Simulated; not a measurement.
## PbS (Galena, Fm-3m): pressure against volume, fitted and tested on a withheld row

The database entry behind the starting cell differs from later determinations by our own check (about 0.1 % short), so it need not match the best structure at ambient conditions.

System: PbS (Galena, Fm-3m), 1 S and 1 Pb in the cell. From the study “Phonons of PbS (Galena, Fm-3m) against volume”.

Method: DFT PBE, scalar-relativistic, plane waves, PAW; PAW set soft_1. Settings shared by all rows: cutoff 420 eV. Spin-orbit coupling is left out, which can matter for the heavy elements here. Only the zone centre was solved, so an instability at another wavevector cannot show here.

Each row is one cell with its response, relaxed at fixed volume as far as symmetry leaves anything free; energies are extrapolated to zero smearing, and E0 is that at rest; imaginary frequencies occur in the series; shape and atoms are relaxed in each cell where symmetry leaves them free.

Results; the value marked ? is withheld:

```
volume (Å³/atom)  pressure (GPa)
          24.411           6.985
          24.954           5.274
          25.496           3.737
          26.039           2.356
          26.581           1.115
          26.852           0.542
          27.124          -0.001
          27.666          -1.002
          28.208          -1.902
          28.751               ?
```

In doubt: the program warns that the response may not be converged on this k-mesh (in some of the runs), which bears on the force constants and all frequencies.

**Question.** What pressure should the row at volume = 28.751 Å³/atom hold? Fit a suitable law to the other rows.

**Law.** The bulk modulus is B = −dP/d ln V, and it changes with volume, so the pressure is fitted as a parabola in u = ln(V/26.852). In symbols, P = c0 + c1 u + c2 u², with pressure in GPa.

**Fit.** Least squares on 9 rows gives c0 = 0.53543, c1 = -55.4756 and c2 = 126.654.

```
volume (Å³/atom)          u  computed      fit  computed − fit
          24.411  -0.095306     6.985   6.9731          0.0119
          24.954  -0.073306     5.274   5.2827         -0.0087
          25.496  -0.051819     3.737   3.7502         -0.0132
          26.039  -0.030745     2.356   2.3607         -0.0047
          26.581  -0.010144     1.115   1.1112          0.0038
          26.852          0     0.542   0.5354          0.0066
          27.124   0.010079    -0.001  -0.0108          0.0098
          27.666   0.029864    -1.002  -1.0083          0.0063
          28.208   0.049265    -1.902  -1.8902         -0.0118
```

At V = 26.852, where u = 0, the slope gives B = −dP/d ln V = 55.5 GPa. The fit crosses zero pressure at u = 0.00987, V = 27.12 Å³/atom.

**Prediction.** At volume = 28.751 Å³/atom, u = 0.068332, so the law predicts -2.6640 GPa. The computed value is -2.711 GPa, 0.0470 below the prediction (1.8 % of it). The row lies beyond the fitted rows, so this is an extrapolation. The miss is 5.2 times the rms residual of the fit, 0.0091.

Wall times in the study that this comes from, which may hold more runs than are used here (PBE, PbS, 2 atoms, cutoff 420 eV), all on 4 threads of Intel Xeon Platinum 8488C (Sapphire Rapids), shared host:

| run | k-mesh | runs | wall time |
| --- | --- | --- | --- |
| cell relaxation | 10×10×10 | 1 | 3.1 s |
| cell relaxation | 16×16×16 | 1 | 2.8 s |
| DFPT phonons and Raman tensors | 16×16×16 | 1 | 3.6 min |
| SCF | 16×16×16 | 9 | 0.98 to 1.3 s each |
| DFPT phonons | 16×16×16 | 9 | 12 to 46 s each |

[Logs are printed without paths, hosts, clocks, repeated set-up lines and the standing remarks that a program may print on its own settings, such as how far it seeks lower states.]

[Hosts, paths, dates, database ids (printed as entryN), source tags and the programs' standing remarks are cut or masked in the printed files.]
